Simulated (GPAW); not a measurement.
Consider InSe (R3m).

```xyz
4
Lattice="2.0000 1.1547 8.4400 -2.0000 1.1547 8.4400 0.0000 -2.3094 8.4400" Properties=species:S:1:pos:R:3 pbc="T T T"
In    0.0000    0.0000   22.4994
In    0.0000    0.0000    0.0000
Se    0.0000    0.0000    4.3525
Se    0.0000    0.0000    9.7102
```

Absorber: atom 1, with 3 Se at 2.63 Å (pyramidal, site symmetry 3m). Method: GPAW, LDA, full core hole (charged cell), 12-atom cell with 6.9 Å between holes, 2×2×2 k points, dipole transitions, Gaussian full width 7.91 eV.

The database entry behind the starting cell differs from later determinations by our own check (c about 1.5 % long), so it need not match the best structure at ambient conditions.

Question: Predict the near-edge structure at the In K edge.

Main maxima up to 30 eV above the zero (height): 4.8 eV (1.28). A K edge sees empty p states on the absorber. 

The In K spectrum (energy from the lowest empty level; intensity scaled to a mean of 1 over the first 20 eV; polarised curves are means over the symmetry-equivalent atoms):

| E (eV) | isotropic | ε ⊥ c | ε ∥ c |
| --- | --- | --- | --- |
| -2.0 | 0.33 | 0.37 | 0.25 |
| -1.0 | 0.49 | 0.54 | 0.39 |
| 0.0 | 0.68 | 0.74 | 0.55 |
| 1.0 | 0.87 | 0.94 | 0.73 |
| 2.0 | 1.05 | 1.12 | 0.91 |
| 3.0 | 1.18 | 1.24 | 1.07 |
| 4.0 | 1.26 | 1.30 | 1.18 |
| 5.0 | 1.28 | 1.30 | 1.25 |
| 6.0 | 1.25 | 1.24 | 1.26 |
| 7.0 | 1.19 | 1.17 | 1.23 |
| 8.0 | 1.12 | 1.09 | 1.17 |
| 9.0 | 1.05 | 1.02 | 1.11 |
| 10.0 | 1.00 | 0.98 | 1.04 |
| 11.0 | 0.96 | 0.95 | 0.99 |
| 12.0 | 0.94 | 0.93 | 0.94 |
| 13.0 | 0.91 | 0.92 | 0.90 |
| 14.0 | 0.89 | 0.90 | 0.88 |
| 15.0 | 0.87 | 0.88 | 0.85 |
| 16.0 | 0.85 | 0.86 | 0.84 |
| 17.0 | 0.84 | 0.85 | 0.82 |
| 18.0 | 0.83 | 0.85 | 0.81 |
| 19.0 | 0.83 | 0.84 | 0.81 |
| 20.0 | 0.83 | 0.84 | 0.80 |
| 21.0 | 0.82 | 0.83 | 0.80 |
| 22.0 | 0.81 | 0.82 | 0.80 |
| 23.0 | 0.80 | 0.80 | 0.81 |
| 24.0 | 0.80 | 0.79 | 0.81 |
| 25.0 | 0.80 | 0.79 | 0.82 |
| 26.0 | 0.81 | 0.80 | 0.84 |
| 27.0 | 0.83 | 0.83 | 0.85 |
| 28.0 | 0.86 | 0.86 | 0.86 |
| 29.0 | 0.88 | 0.88 | 0.86 |
| 30.0 | 0.89 | 0.90 | 0.87 |
| 31.0 | 0.89 | 0.90 | 0.88 |
| 32.0 | 0.88 | 0.88 | 0.89 |

The script folds with a Gaussian, whereas the core hole's own line is a Lorentzian, so the onset is too steep and the first peak too high. The crystal has 2 inequivalent In sites and not all are shown here, while a measurement adds them all. The structure is a published determination, not relaxed.

Measured cost of the runs behind these results (GPAW, LDA, InSe, cutoff 430 eV), all on 4 MPI ranks of Arm Neoverse V2, shared host:

| run | atoms | k-mesh | spectrum's k-mesh | empty bands | core hole | wall time |
| --- | --- | --- | --- | --- | --- | --- |
| SCF | 4 | 7×7×7 | – | – | – | 96 s |
| core-level spectrum | 12 | 2×2×2 | 2×2×2 | 211 | FCH | 2.6 min |

[Banner, clock and machine lines of the logs are left out without a mark of their own.]

[Logs are printed without paths, hosts, clocks, repeated set-up lines and the standing remarks that a program may print on its own settings, such as how far it seeks lower states.]

[Hosts, paths, dates, database ids (printed as entryN), source tags and the programs' standing remarks are cut or masked in the printed files.]

[Lists of maxima count a maximum above −3 eV only where it reaches 4 % of the highest in the window and stands out from its surroundings by 2 % of it (1.5 % where it reaches 55 %); shoulders and weaker maxima are passed over, and of the rest the first, up to two pre-edge ones and the few strongest are named.]
